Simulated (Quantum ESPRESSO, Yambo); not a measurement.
Planning a run of Yambo 5.3.0 on BN (R3m). The input:

```
HF_and_locXC
gw0
dyson
ppa
em1d
rim_cut
RandQpts= 1000000
RandGvec= 1 RL
EXXRLvcs= 72 Ry
VXCRLvcs= 288 Ry
Chimod= "HARTREE"
% BndsRnXp
 1 | 45 |
%
NGsBlkXp= 9.5 Ry
% LongDrXp
 1 | 1 | 1 |
%
% GbndRnge
 1 | 45 |
%
DysSolver= "n"
ExtendOut
PPAPntXp= 27.21138 eV
% QPkrange
 1 | 13 | 2 | 8 |
%
GfnQPdb= "E < ./gw3_fix/ndb.QP"
```

```sh
OMP_NUM_THREADS=1 mpirun -n 4 yambo -F gw4.in -J gw4,gw1_W -C gw4 > gw4.log
```

The stored states that it reads are on a 4×4×4 mesh. The structure is trigonal, space group R3m (No. 160). Conventional cell: a = 2.502 Å, b = 2.502 Å, c = 10.119 Å, α = 90.00°, β = 90.00°, γ = 120.00°. Nearest to B lie 3 N at 1.44 Å. Nearest to N lie 3 B at 1.44 Å. Farther neighbours and most contacts between anions are not listed.

How long will it take on 4 MPI ranks of Arm Neoverse V2, shared host, and how much memory?

It took 35 s; on shared hardware allow 18 s to 71 s. Peak host memory was 1.4 GiB.

The screening grows as filled bands × empty bands × pairs of k points, times the square of the screening basis for the matrix.

[Paths, hosts, dates, memory and timing lines, banners, echoed tables and standing remarks are left out of the program output.]

[Logs are printed without paths, hosts, clocks, repeated set-up lines and the standing remarks that a program may print on its own settings, such as how far it seeks lower states.]

[Runs of the session that timed out or met a known fault of the program may be left out.]

[Hosts, paths, dates, database ids (printed as entryN), source tags and the programs' standing remarks are cut or masked in the printed files.]

[This study's Quantum ESPRESSO runs used version 7.5.]
